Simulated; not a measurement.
# Charge state 0 of S_i (4-fold void) in MgS (F-43m)

How does the lattice of MgS (F-43m) respond to S_i (4-fold void) at charge 0, and which states lie at the filling edge? The model is a cell of 54 host atoms with 1 S put in.

Main program and level: unnamed code; plane-wave PAW DFT, r2SCAN; relaxation and single points of a defect supercell.

### Step 1. The starting structure

The cell holds 55 atoms: 27 Mg and 28 S. Its edges and angles: a = 12.014 Å, b = 12.014 Å, c = 12.014 Å, α = 60.0°, β = 60.0°, γ = 60.0°. It derives from MgS (space group F-43m). Nearest the centre at fractional (0.250, 0.250, 0.917): S55 at 0.00 Å, Mg25 at 2.45 Å, Mg7 at 2.45 Å, Mg19 at 2.45 Å, Mg29 at 2.45 Å, S8 at 2.83 Å, S20 at 2.83 Å, S2 at 2.83 Å.

As a file:

```xyz
55
Lattice="0.0000 8.4952 8.4952 8.4952 0.0000 8.4952 8.4952 8.4952 0.0000" Properties=species:S:1:pos:R:3 pbc="T T T"
Mg    0.0000    0.0000    0.0000
S     1.4159    1.4159    1.4159
Mg    2.8317    2.8317    0.0000
S     4.2476    4.2476    1.4159
Mg    5.6634    5.6634    0.0000
S     7.0793    7.0793    1.4159
Mg    2.8317    0.0000    2.8317
S     4.2476    1.4159    4.2476
Mg    5.6634    2.8317    2.8317
S     7.0793    4.2476    4.2476
Mg    8.4952    5.6634    2.8317
S     9.9110    7.0793    4.2476
Mg    5.6634    0.0000    5.6634
S     7.0793    1.4159    7.0793
Mg    8.4952    2.8317    5.6634
S     9.9110    4.2476    7.0793
Mg   11.3269    5.6634    5.6634
S    12.7427    7.0793    7.0793
Mg    0.0000    2.8317    2.8317
S     1.4159    4.2476    4.2476
Mg    2.8317    5.6634    2.8317
S     4.2476    7.0793    4.2476
Mg    5.6634    8.4952    2.8317
S     7.0793    9.9110    4.2476
Mg    2.8317    2.8317    5.6634
S     4.2476    4.2476    7.0793
Mg    5.6634    5.6634    5.6634
S     7.0793    7.0793    7.0793
Mg    8.4952    8.4952    5.6634
S     9.9110    9.9110    7.0793
Mg    5.6634    2.8317    8.4952
S     7.0793    4.2476    9.9110
Mg    8.4952    5.6634    8.4952
S     9.9110    7.0793    9.9110
Mg   11.3269    8.4952    8.4952
S    12.7427    9.9110    9.9110
Mg    0.0000    5.6634    5.6634
S     1.4159    7.0793    7.0793
Mg    2.8317    8.4952    5.6634
S     4.2476    9.9110    7.0793
Mg    5.6634   11.3269    5.6634
S     7.0793   12.7427    7.0793
Mg    2.8317    5.6634    8.4952
S     4.2476    7.0793    9.9110
Mg    5.6634    8.4952    8.4952
S     7.0793    9.9110    9.9110
Mg    8.4952   11.3269    8.4952
S     9.9110   12.7427    9.9110
Mg    5.6634    5.6634   11.3269
S     7.0793    7.0793   12.7427
Mg    8.4952    8.4952   11.3269
S     9.9110    9.9110   12.7427
Mg   11.3269   11.3269   11.3269
S    12.7427   12.7427   12.7427
S     9.9110    9.9110    4.2476
```

The host's dielectric constants go in as inputs: 4.14 for the electrons alone, 6.73 with the ions, computed on the host (DFPT, PBEsol, on the r2SCAN cell), and a cell off the functional's own equilibrium shifts the ionic part.

The cell's shortest repeat is 12.0 Å.

### Step 2. Relaxing the atoms, r2SCAN

Random displacements of about 0.05 Å break the site symmetry at the start, so that the relaxation can reach a distorted minimum if there is one. Forces are taken at one point at (¼, ¼, ¼).

A first try with fixed occupations did not converge (80 cycles in all, 2.7 min). This run has a Fermi–Dirac width of 0.01 eV.

q0.relax_smeared/input.yaml

```yaml
crystal:
  lattice:
    - [0.0, 2.83172021, 2.83172021]
    - [2.83172021, 0.0, 2.83172021]
    - [2.83172021, 2.83172021, 0.0]
  atoms:
    - { symbol: Mg, position: [0.0, 0.0, 0.0] }
    - { symbol: S, position: [0.25, 0.25, 0.25] }
  supercell: [3, 3, 3]
  defects: [{ interstitial: { symbol: S, position: [0.25, 0.25, 0.916667] } }]
basis:
  ecutwfc: 500
  xc_grid: 2
hamiltonian:
  xc: r2scan
  pseudopotentials: { kind: paw, paw: { folder: soft_1 } }
kpoints:
  mp_grid: { grid: [1, 1, 1], shift: [0.25, 0.25, 0.25] }
scf:
  occupations: { method: fermi_dirac, width: 0.01 }
  max_iter: 80
output:
  forces: true
  charged_corrections: { epsilon: 4.14, static_epsilon: 6.73 }
relax:
  f_tol: 0.02
  max_steps: 80
  random_displacement: { amplitude: 0.05, seed: 6142 }
checkpoint:
  write: "../q0.relax_smeared.run"
  compress: false
  write_wavefunctions: true
  write_every: 100000
```

Started as:

```bash
$ dft run input.yaml --threads 4 --pin off --max-ram 15073MiB --backend cpu --events-out ev --progress --plain --runs-dir out
```

Numbers of over 12 decimals in the logs are rounded to 6 here.

Log:

```text
[... repeated set-up lines and file paths are left out, and long positions are rounded to six places ...]
Engine: dft, aarch64-unknown-linux-gnu
Pseudopotentials: kind: paw
Pseudopotential: Mg, paw, valence charge 10, recommended cutoff 500 eV (meta_gga), soft_1/Mg.paw
Pseudopotential: S, paw, valence charge 6, recommended cutoff 500 eV (meta_gga), soft_1/S.paw
Functional definition: r2SCAN
  parameter k0 = 0.174
  parameter k1 = 0.065
  parameter a1 = 4.9479
  exchange = r2scan_x(k0 = k0, k1 = k1, a1 = a1)
  correlation = r2scan_c
Crystal: 55 atoms, lattice volume = 1226.153 Å³
Basis set: ecut = 500 eV, 30923 PW (Γ), exchange–correlation on 180×180×180 points (8 copies of the dense FFT grid, shifted against one another)
Bands: 274, of which v1, the nominal top of the filled ones, is band 219 counted from 1 (218 counted from 0)
Symmetry: 1 space group operations
k-points: 1
Non-local potential: Mg, projectors of the file, l = 0: 3, l = 1: 2, l = 2: 1
Non-local potential: S, projectors of the file, l = 0: 2, l = 1: 2, l = 2: 1
PAW form: soft (Blöchl's): semilocal exchange-correlation on the pseudo side does not see the compensation charge
PAW frozen core: Mg, regenerated for the run's functional (the file was generated under x = pbe(κ = 0.804, μ = 0.219515), c = pbe(β = 0.066725))
PAW frozen core: S, regenerated for the run's functional (the file was generated under x = pbe(κ = 0.804, μ = 0.219515), c = pbe(β = 0.066725))
PAW one-centre angular grid: Mg, 302 points (default); XC on 224 Gauss nodes
PAW one-centre angular grid: S, 302 points (default); XC on 160 Gauss nodes
Initial density: superposition of atomic densities (chi_scale 0.1, normalization cell, long waves kept (reshape's long-wave potential 0.16 eV rms))
Initial wavefunctions: pseudopotential atomic-orbital guess
Functional: x = r2scan, c = r2scan; τ floored in thin density (d = 2e-4 eV/Å³)
SCF iter   1: F=—  HF=-77455.914286 eV  |F-HF|=—  |Δ(HF+E_count)|=         —  Δρ=4.19e-2  dr2=1.99e1  dr2_τ=4.37e-1  ethr=3.10e-3  ⟨swp⟩=6.0  Hψ=1056  notcnv=0  defer=37
preconditioner: auto → Resta (q_TF=auto, 2.298 Å⁻¹)  ε∞=3.2  [insulator: Δε(μ)=0.091 eV  Ē_g=10.637 eV  σ=0.010 eV  W_gap=0.98  n_scr=258 (ndim 8)  ℏωp=15.8 eV  f_vac=0.000  D(μ)=4.09/eV (n_scr^D=14)  ε∞_Penn≈3.2]
SCF iter   2: F=—  HF=-77456.352586 eV  |F-HF|=—  |Δ(HF+E_count)|=   4.38e-1  Δρ=2.36e-2  dr2=7.98e0  dr2_τ=1.82e-1  ethr=3.10e-3  ⟨swp⟩=3.0  Hψ=541  notcnv=0  defer=50
SCF iter   3: F=—  HF=-77458.305735 eV  |F-HF|=—  |Δ(HF+E_count)|=    1.95e0  Δρ=1.51e-2  dr2=4.59e0  dr2_τ=1.68e-1  ethr=1.82e-3  ⟨swp⟩=3.0  Hψ=435  notcnv=0  defer=50
SCF iter   4: F=—  HF=-77458.274344 eV  |F-HF|=—  |Δ(HF+E_count)|=   3.14e-2  Δρ=1.21e-2  dr2=3.41e0  dr2_τ=4.77e-2  ethr=1.05e-3  ⟨swp⟩=3.0  Hψ=313  notcnv=0  defer=50
SCF iter   5: F=—  HF=-77458.221870 eV  |F-HF|=—  |Δ(HF+E_count)|=   5.25e-2  Δρ=1.05e-2  dr2=2.47e0  dr2_τ=5.02e-2  ethr=7.79e-4  ⟨swp⟩=3.0  Hψ=324  notcnv=0  defer=50
SCF iter   6: F=—  HF=-77458.054804 eV  |F-HF|=—  |Δ(HF+E_count)|=   1.67e-1  Δρ=8.16e-3  dr2=1.54e0  dr2_τ=2.49e-2  ethr=5.64e-4  ⟨swp⟩=2.0  Hψ=230  notcnv=0  defer=50
SCF iter   7: F=—  HF=-77458.033823 eV  |F-HF|=—  |Δ(HF+E_count)|=   2.10e-2  Δρ=7.82e-3  dr2=1.38e0  dr2_τ=2.65e-2  ethr=3.52e-4  ⟨swp⟩=1.0  Hψ=224  notcnv=0  defer=50
SCF iter   8: F=—  HF=-77458.003974 eV  |F-HF|=—  |Δ(HF+E_count)|=   2.98e-2  Δρ=6.52e-3  dr2=9.73e-1  dr2_τ=3.71e-3  ethr=3.14e-4  ⟨swp⟩=1.0  Hψ=224  notcnv=0  defer=50
SCF iter   9: F=—  HF=-77458.033138 eV  |F-HF|=—  |Δ(HF+E_count)|=   2.92e-2  Δρ=9.23e-3  dr2=1.86e0  dr2_τ=3.06e-2  ethr=2.22e-4  ⟨swp⟩=1.0  Hψ=316  notcnv=0  defer=50
SCF iter  10: F=—  HF=-77458.016274 eV  |F-HF|=—  |Δ(HF+E_count)|=   1.69e-2  Δρ=8.45e-3  dr2=1.57e0  dr2_τ=6.77e-3  ethr=2.22e-4  ⟨swp⟩=1.0  Hψ=224  notcnv=0  defer=50
SCF iter  11: F=—  HF=-77457.992020 eV  |F-HF|=—  |Δ(HF+E_count)|=   2.43e-2  Δρ=7.03e-3  dr2=1.05e0  dr2_τ=1.88e-2  ethr=2.22e-4  ⟨swp⟩=1.0  Hψ=224  notcnv=0  defer=50
SCF iter  12: F=—  HF=-77457.976162 eV  |F-HF|=—  |Δ(HF+E_count)|=   1.59e-2  Δρ=5.04e-3  dr2=5.31e-1  dr2_τ=2.06e-3  ethr=2.22e-4  ⟨swp⟩=1.0  Hψ=224  notcnv=0  defer=50
SCF iter  13: F=—  HF=-77457.975626 eV  |F-HF|=—  |Δ(HF+E_count)|=   5.36e-4  Δρ=4.47e-3  dr2=4.00e-1  dr2_τ=6.91e-3  ethr=1.21e-4  ⟨swp⟩=1.0  Hψ=224  notcnv=0  defer=50
SCF iter  14: F=—  HF=-77457.965656 eV  |F-HF|=—  |Δ(HF+E_count)|=   9.97e-3  Δρ=1.77e-3  dr2=5.79e-2  dr2_τ=2.44e-4  ethr=9.13e-5  ⟨swp⟩=1.0  Hψ=224  notcnv=0  defer=50
SCF iter  15: F=—  HF=-77457.968380 eV  |F-HF|=—  |Δ(HF+E_count)|=   2.72e-3  Δρ=2.87e-3  dr2=1.54e-1  dr2_τ=2.35e-3  ethr=1.32e-5  ⟨swp⟩=1.0  Hψ=224  notcnv=0  defer=50  recentre
SCF iter  16: F=—  HF=-77457.964644 eV  |F-HF|=—  |Δ(HF+E_count)|=   3.74e-3  Δρ=5.43e-4  dr2=6.59e-3  dr2_τ=1.49e-4  ethr=1.32e-5  ⟨swp⟩=1.0  Hψ=224  notcnv=0  defer=50
SCF iter  17: F=—  HF=-77457.965263 eV  |F-HF|=—  |Δ(HF+E_count)|=   6.20e-4  Δρ=3.99e-4  dr2=3.53e-3  dr2_τ=2.29e-5  ethr=1.51e-6  ⟨swp⟩=1.0  Hψ=274  notcnv=0  defer=50
SCF iter  18: F=—  HF=-77457.965295 eV  |F-HF|=—  |Δ(HF+E_count)|=   3.12e-5  Δρ=4.88e-4  dr2=4.91e-3  dr2_τ=7.61e-5  ethr=8.06e-7  ⟨swp⟩=1.0  Hψ=224  notcnv=0  defer=50
SCF iter  19: F=—  HF=-77457.965275 eV  |F-HF|=—  |Δ(HF+E_count)|=   1.95e-5  Δρ=4.77e-4  dr2=4.96e-3  dr2_τ=2.69e-5  ethr=8.06e-7  ⟨swp⟩=1.0  Hψ=224  notcnv=0  defer=50
SCF iter  20: F=—  HF=-77457.965216 eV  |F-HF|=—  |Δ(HF+E_count)|=   5.93e-5  Δρ=2.49e-4  dr2=1.35e-3  dr2_τ=7.06e-6  ethr=8.06e-7  ⟨swp⟩=1.0  Hψ=224  notcnv=0  defer=50
SCF iter  21: F=—  HF=-77457.965202 eV  |F-HF|=—  |Δ(HF+E_count)|=   1.41e-5  Δρ=1.30e-4  dr2=3.60e-4  dr2_τ=3.03e-6  ethr=3.08e-7  ⟨swp⟩=1.0  Hψ=224  notcnv=0  defer=50
SCF iter  22: F=—  HF=-77457.965199 eV  |F-HF|=—  |Δ(HF+E_count)|=   2.33e-6  Δρ=9.45e-5  dr2=1.91e-4  dr2_τ=2.14e-6  ethr=8.22e-8  ⟨swp⟩=1.0  Hψ=224  notcnv=0  defer=50
SCF iter  23: F=-77457.965190 eV  HF=-77457.965196 eV  |F-HF|=6.17e-6  |Δ(HF+E_count)|=   3.53e-6  Δρ=2.05e-5  dr2=8.44e-6  dr2_τ=8.65e-8  ethr=2.28e-9  ⟨swp⟩=3.0  Hψ=646  notcnv=0
SCF 1 converged in 23 iterations: F = -77457.965190 eV  dr2 = 8.44e-6
  greatest PAW one-centre occupation: 1.000 electrons in one spin orbital (limit 2), on the Mg atom at site 6 (counted from 0), in its partial waves of l = 0
relax step   1: F+E_penalty+E_count = -77457.96518964 eV  Δ(F+E_penalty+E_count) = +0.000e0 eV  max|allowed force component| = 1.880e0 eV/Å  Δτ_max = 0.0000 Å  (23 SCF iters, dr2 threshold 1.00e-5 eV, accepted)
[... the SCF cycles and remarks between the steps are left out from here to the last step ...]
[...]
relax step  10: F+E_penalty+E_count = -77460.96148405 eV  Δ(F+E_penalty+E_count) = -1.648e-1 eV  max|allowed force component| = 3.695e-1 eV/Å  Δτ_max = 0.2000 Å  (6 SCF iters, dr2 threshold 1.00e-4 eV, accepted)
relax step  11: F+E_penalty+E_count = -77461.07967719 eV  Δ(F+E_penalty+E_count) = -1.182e-1 eV  max|allowed force component| = 2.254e-1 eV/Å  Δτ_max = 0.1929 Å  (6 SCF iters, dr2 threshold 3.47e-5 eV, accepted)
relax step  12: F+E_penalty+E_count = -77461.21973771 eV  Δ(F+E_penalty+E_count) = -1.401e-1 eV  max|allowed force component| = 3.406e-1 eV/Å  Δτ_max = 0.1961 Å  (6 SCF iters, dr2 threshold 1.29e-5 eV, accepted)
relax step  13: F+E_penalty+E_count = -77461.35502234 eV  Δ(F+E_penalty+E_count) = -1.353e-1 eV  max|allowed force component| = 3.447e-1 eV/Å  Δτ_max = 0.1946 Å  (6 SCF iters, dr2 threshold 4.32e-5 eV, accepted)
relax step  14: F+E_penalty+E_count = -77461.49218083 eV  Δ(F+E_penalty+E_count) = -1.372e-1 eV  max|allowed force component| = 2.087e-1 eV/Å  Δτ_max = 0.2000 Å  (6 SCF iters, dr2 threshold 1.00e-4 eV, accepted)
relax step  15: F+E_penalty+E_count = -77461.51141996 eV  Δ(F+E_penalty+E_count) = -1.924e-2 eV  max|allowed force component| = 7.066e-1 eV/Å  Δτ_max = 0.1983 Å  (6 SCF iters, dr2 threshold 1.60e-5 eV, accepted)
relax step  16: F+E_penalty+E_count = -77461.59249059 eV  Δ(F+E_penalty+E_count) = -8.107e-2 eV  max|allowed force component| = 2.415e-1 eV/Å  Δτ_max = 0.2000 Å  (6 SCF iters, dr2 threshold 1.00e-4 eV, accepted)
relax step  17: F+E_penalty+E_count = -77461.69220966 eV  Δ(F+E_penalty+E_count) = -9.972e-2 eV  max|allowed force component| = 5.185e-1 eV/Å  Δτ_max = 0.1953 Å  (6 SCF iters, dr2 threshold 6.81e-6 eV, accepted)
relax step  18: F+E_penalty+E_count = -77461.81079435 eV  Δ(F+E_penalty+E_count) = -1.186e-1 eV  max|allowed force component| = 5.336e-1 eV/Å  Δτ_max = 0.1951 Å  (6 SCF iters, dr2 threshold 3.14e-5 eV, accepted)
relax step  19: F+E_penalty+E_count = -77461.93152644 eV  Δ(F+E_penalty+E_count) = -1.207e-1 eV  max|allowed force component| = 4.351e-1 eV/Å  Δτ_max = 0.1952 Å  (6 SCF iters, dr2 threshold 1.00e-4 eV, accepted)
relax step  20: F+E_penalty+E_count = -77461.99776971 eV  Δ(F+E_penalty+E_count) = -6.624e-2 eV  max|allowed force component| = 4.559e-2 eV/Å  Δτ_max = 0.1332 Å  (6 SCF iters, dr2 threshold 1.00e-4 eV, accepted)
relax step  21: F+E_penalty+E_count = -77461.99777029 eV  Δ(F+E_penalty+E_count) = -5.823e-7 eV  max|allowed force component| = 4.556e-2 eV/Å  Δτ_max = 0.0000 Å  (3 SCF iters, accepted)
SCF iter   1: F=—  HF=-77461.994969 eV  |F-HF|=—  |Δ(HF+E_count)|=         —  Δρ=5.71e-4  dr2=2.09e-3  dr2_τ=7.77e-3  ethr=5.25e-6  ⟨swp⟩=6.0  Hψ=786  notcnv=0  defer=50
SCF iter   2: F=—  HF=-77461.998092 eV  |F-HF|=—  |Δ(HF+E_count)|=   3.12e-3  Δρ=3.29e-4  dr2=6.78e-4  dr2_τ=4.33e-5  ethr=4.77e-7  ⟨swp⟩=2.0  Hψ=539  notcnv=0  defer=50
SCF iter   3: F=—  HF=-77461.998424 eV  |F-HF|=—  |Δ(HF+E_count)|=   3.31e-4  Δρ=3.68e-5  dr2=1.13e-5  dr2_τ=1.22e-6  ethr=1.55e-7  ⟨swp⟩=2.0  Hψ=442  notcnv=0  defer=50
SCF iter   4: F=—  HF=-77461.999028 eV  |F-HF|=—  |Δ(HF+E_count)|=   6.04e-4  Δρ=1.30e-5  dr2=1.72e-6  dr2_τ=6.15e-8  ethr=2.57e-9  ⟨swp⟩=2.0  Hψ=335  notcnv=0  defer=50
SCF iter   5: F=—  HF=-77461.999030 eV  |F-HF|=—  |Δ(HF+E_count)|=   2.25e-6  Δρ=2.59e-6  dr2=1.10e-7  dr2_τ=9.10e-9  ethr=3.93e-10  ⟨swp⟩=2.0  Hψ=375  notcnv=0  defer=50
SCF iter   6: F=-77461.999030 eV  HF=-77461.999030 eV  |F-HF|=6.52e-9  |Δ(HF+E_count)|=   6.16e-8  Δρ=9.65e-7  dr2=1.77e-8  dr2_τ=1.27e-9  ethr=2.28e-11  ⟨swp⟩=5.0  Hψ=829  notcnv=0
SCF 22 converged in 6 iterations: F = -77461.999030 eV  dr2 = 1.77e-8
relax step  22: F+E_penalty+E_count = -77461.99903012 eV  Δ(F+E_penalty+E_count) = -1.260e-3 eV  max|allowed force component| = 1.670e-2 eV/Å  Δτ_max = 0.0110 Å  (6 SCF iters, accepted)
NSCF: frozen V_eff on 1 k-points
the band table was solved once a step of the walk had ended and its energy, with any forces and stress, was formed, with the checks that follow a solve (1268 applications of the Hamiltonian). They found nothing against the state; [...]
iter 1 solved again at ethr=4.06e-12 eV; its pass at ethr=3.10e-3 eV (dr2=1.78e-8 eV) is discarded
SCF iter   1: F=—  HF=-77461.999030 eV  |F-HF|=—  |Δ(HF+E_count)|=         —  Δρ=9.64e-7  dr2=1.77e-8  dr2_τ=1.26e-9  ethr=4.06e-12  ⟨swp⟩=1.0  Hψ=764  notcnv=0
SCF iter   2: F=-77461.999030 eV  HF=-77461.999030 eV  |F-HF|=1.72e-9  |Δ(HF+E_count)|=  1.75e-10  Δρ=4.30e-7  dr2=2.28e-9  dr2_τ=1.00e-10  ethr=4.04e-12  ⟨swp⟩=4.0  Hψ=609  notcnv=0
SCF 23 converged in 2 iterations: F = -77461.999030 eV  dr2 = 2.28e-9
NSCF: frozen V_eff on 1 k-points
the band table was solved once a step of the walk had ended and its energy, with any forces and stress, was formed, with the checks that follow a solve (913 applications of the Hamiltonian). They found nothing against the state; [...]
SCF converged after 2 iterations
Free energy (F): -77461.999030 eV
Harris-Foulkes:  -77461.999030 eV  (|F-HF|=1.72e-9)
Internal energy: -77461.999030 eV  (E = F + TS)
E sigma→0 (E₀):  -77461.999030 eV
Fermi energy:    5.537981 eV
--- Per-component energies (eV) ---
  E_band       = -10415.295184
  E_kinetic    = 4890.008667
  E_local      = -53574.686206  (includes V_loc(G=0)·N_el)
  E_nonlocal   = 6225.818852
  E_hartree    = 18625.529924
  E_xc         = -3060.970708
  E_vxc        = -3512.320281  (∫ρ·V_xc dr)
  E_paw        = -25509.291974  (= ΣΔE_a)
  E_vpaw       = -1877.684524  (= ΣTr[D̂ρ^β])
  E_aug_tail   = -0.000548  (compensation charges beyond the density's cutoff)
  E_vtau       = 182.508963  (kinetic-family band-sum trace: ∫τ·v_τ [+ j·A + Jᵃ·Aᵃ] dr)
  E_ewald      = -25054.625951
  E_core_change = -3.781086  (= ΣΔE_core)
  E_smearing   = -0.000000  (= −TS)
  E_closure    = 0.000000  (closes the sum)
  Σ components = -77461.999030   (vs F -77461.999030, Δ=0.00e0)
--- Forces (eV/Å), atoms counted from 1 ---
  atom   1  Mg    -0.00227488    -0.00097646     0.00011432
  atom   2  S      0.00306291     0.00063622     0.00050526
  [... 4 atoms left out ...]
  atom   7  Mg    -0.00717825    -0.00870720    -0.00445764
  atom   8  S     -0.00199838     0.00162085    -0.00305307
  [... 3 atoms left out ...]
  atom  12  S      0.00156083    -0.00156006     0.00070777
  [... 6 atoms left out ...]
  atom  19  Mg    -0.00237451    -0.00227644    -0.00305781
  atom  20  S     -0.00032901    -0.00100953     0.00084797
  [... 4 atoms left out ...]
  atom  25  Mg     0.00038536     0.00044328     0.00910613
  [... 3 atoms left out ...]
  atom  29  Mg     0.00117728    -0.00338726     0.00414541
  atom  30  S      0.00007714     0.00130336    -0.00183412
  [... 24 atoms left out ...]
  atom  55  S      0.00452804    -0.00329371     0.00143499
  max |Σ_I F_I| component: 1.22e-2 eV/Å
--- Band table (eV) ---
  k-point 0: bands = ["-73.6049", "-73.5991", "-73.5892", "-73.5856", [... 266 left out ...] "11.1995", "11.2754", "11.3727", "11.3859"]
--- Relaxed structure (22 steps of the walk, 21 accepted, 0 SCFs on fresh bases) ---
  F+E_penalty+E_count = -77461.99903012 eV   max|allowed force component| = 1.670e-2 eV/Å
  atoms:
    - { symbol: Mg, position: [0.002373, 0.001088, -0.004489] }
    - { symbol: S, position: [0.083021, 0.075376, 0.084252] }
    [... 4 atoms left out ...]
    - { symbol: Mg, position: [0.000176, 0.326913, 0.001549] }
    - { symbol: S, position: [-0.017101, 0.486293, 0.095447] }
    [... 3 atoms left out ...]
    - { symbol: S, position: [0.085814, 0.412960, 0.751135] }
    [... 6 atoms left out ...]
    - { symbol: Mg, position: [0.333206, -0.002177, -0.001293] }
    - { symbol: S, position: [0.426706, 0.072385, 0.080925] }
    [... 4 atoms left out ...]
    - { symbol: Mg, position: [0.381876, 0.320826, -0.020643] }
    [... 3 atoms left out ...]
    - { symbol: Mg, position: [0.335387, 0.330093, 0.666071] }
    - { symbol: S, position: [0.425795, 0.417862, 0.738392] }
    [... 24 atoms left out ...]
    - { symbol: S, position: [0.159554, 0.309652, 1.095439] }
```

Run time: 11 min. Hardware: 4 threads of Arm Neoverse V1, shared host; peak memory 2.8 GiB; 41 min of CPU time.

Step by step:

```tsv
step	energy less that of the first step (eV)	largest force component (eV/Å)
1	0.0000	1.8797
2	-1.2353	0.6432
3	-1.8642	1.2246
4	-2.4766	0.5816
5	-2.3325	1.1311
6	-2.6063	0.1266
7	-2.6713	0.2713
8	-2.7439	0.5833
9	-2.8315	0.7330
10	-2.9963	0.3695
11	-3.1145	0.2254
12	-3.2545	0.3406
13	-3.3898	0.3447
14	-3.5270	0.2087
15	-3.5462	0.7066
16	-3.6273	0.2415
17	-3.7270	0.5185
18	-3.8456	0.5336
19	-3.9663	0.4351
20	-4.0326	0.0456
21	-4.0326	0.0456
22	-4.0338	0.0167
```

Relaxation step 5 was tried and not accepted.

The atoms that moved most (Å, from the sites as typed, ahead of the random displacement):

```tsv
atom	dx	dy	dz	length
S55	2.025	0.749	-0.263	2.175
S8	0.694	-0.752	-0.263	1.056
Mg25	-0.282	0.236	0.305	0.477
Mg13	0.183	-0.229	0.302	0.421
S20	-0.114	0.063	-0.009	0.131
S30	-0.089	-0.022	0.086	0.126
S18	-0.073	-0.038	0.086	0.119
S26	-0.024	0.041	0.091	0.103
```

The largest force component ends at 0.0167 eV/Å, within the tolerance of 0.02 eV/Å. The energy fell by 4.03 eV, counted from the randomly displaced start.

Neighbours of S55 at the end:

```tsv
atom	distance (Å)
S8	2.122
Mg25	2.354
Mg7	2.552
Mg9	2.553
S20	3.041
S4	3.446
S2	3.446
Mg19	3.722
Mg21	3.725
```

Among the atoms that came to bonding distance: S8–S55 2.12 Å (from 2.83).

(Continued in part 2 of 2.)

[Logs are printed without paths, hosts, clocks, repeated set-up lines and the standing remarks that a program may print on its own settings, such as how far it seeks lower states.]

[Hosts, paths, dates, database ids (printed as entryN), source tags and the programs' standing remarks are cut or masked in the printed files.]

[A defect's name tells the site on which it was built; relaxed atoms can leave that site.]

[For some hosts the program warned that the k-mesh of the response run may be too coarse for force constants and the static dielectric constant; such warnings are not shown here.]
